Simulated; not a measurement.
# Calculated records

Effective band structure of AlCu3. It takes space group Fm-3m (No. 225, cubic). Conventional cell: a = 5.776 Å, b = 5.776 Å, c = 5.776 Å, α = 90.00°, β = 90.00°, γ = 90.00°. Nearest to Cu lie 4 Al at 2.50 Å and 4 Cu at 2.50 Å. Nearest to Cu lie 8 Cu at 2.50 Å. Nearest to Al lie 8 Cu at 2.50 Å. Farther neighbours are not listed. The calculation used DFT, r2SCAN, plane-wave PAW, default files, scalar-relativistic, with cutoff 500 eV, 10×10×10 k-mesh, Fermi-Dirac occupations, smearing width 0.05 eV, photon energies (21.2, 40.8, 1486.7, 5414.7, 8047.8) eV, gaussian fwhm 0.1 eV, lorentzian fwhm at zero 0.2 eV, sample temperature 300 K, light unpolarised, analyser angle 54.7 deg from the beam (unpolarised) or the polarisation (linear), emission gaussian fwhm 0.8 eV, DOS k mesh 14×14×14, DOS method tetrahedron, spectral half width 0.1 eV, supercell matrix ([2, 1, 1], [1, 2, 1], [1, 1, 2]), paw in one of its runs. The least gap of the main run, on its meshes and path is under 0.05 eV or none, the weight of the stored levels near the edges (6 eV each way at most) held by levels of under half a state is 36 %, in 7.6 levels a point and the strongest listed peak within 13 eV of the zero, at 1486.7 eV is 2.6 eV binding, mostly Cu 3d. The strongest listed peak within 13 eV of the zero, at 21.2 eV is 2.6 eV binding, mostly Cu 3d. The Cu 3d centre of the filled part is -3.58 eV (9.8 states an atom). It took 2 runs, 14 s in all on 4 threads of Arm Neoverse V1, shared host (the runs of this entry). In AlCu3, 35 % of the unfolded weight of the stored levels near the edges (6 eV each way at most) lies in levels of weight 0.8 or more, which follow one band of the small cell, and 36 % in levels under 0.5; close or degenerate levels can share a band's weight without a visible splitting, and the cell has no clear gap on its mesh. At 21.2 eV the valence spectrum has its highest listed peaks within 10.8 eV at 2.6 eV (Cu 3d), 3.6 eV (Cu 3d) and 4.2 eV (Cu 3d).

```xyz
4
Lattice="0.0000 2.8880 2.8880 2.8880 0.0000 2.8880 2.8880 2.8880 0.0000" Properties=species:S:1:pos:R:3 pbc="T T T"
Cu    4.3320    4.3320    4.3320
Cu    1.4440    1.4440    1.4440
Cu    2.8880    2.8880    2.8880
Al    0.0000    0.0000    0.0000
```

[Logs are printed without paths, hosts, clocks, repeated set-up lines and the standing remarks that a program may print on its own settings, such as how far it seeks lower states.]

[Hosts, paths, dates, database ids (printed as entryN), source tags and the programs' standing remarks are cut or masked in the printed files.]

[Maps of the electrostatic potential energy from the program leave out the sawtooth potential of an applied field or a dipole correction, so their vacuum need not be flat; work functions include it.]
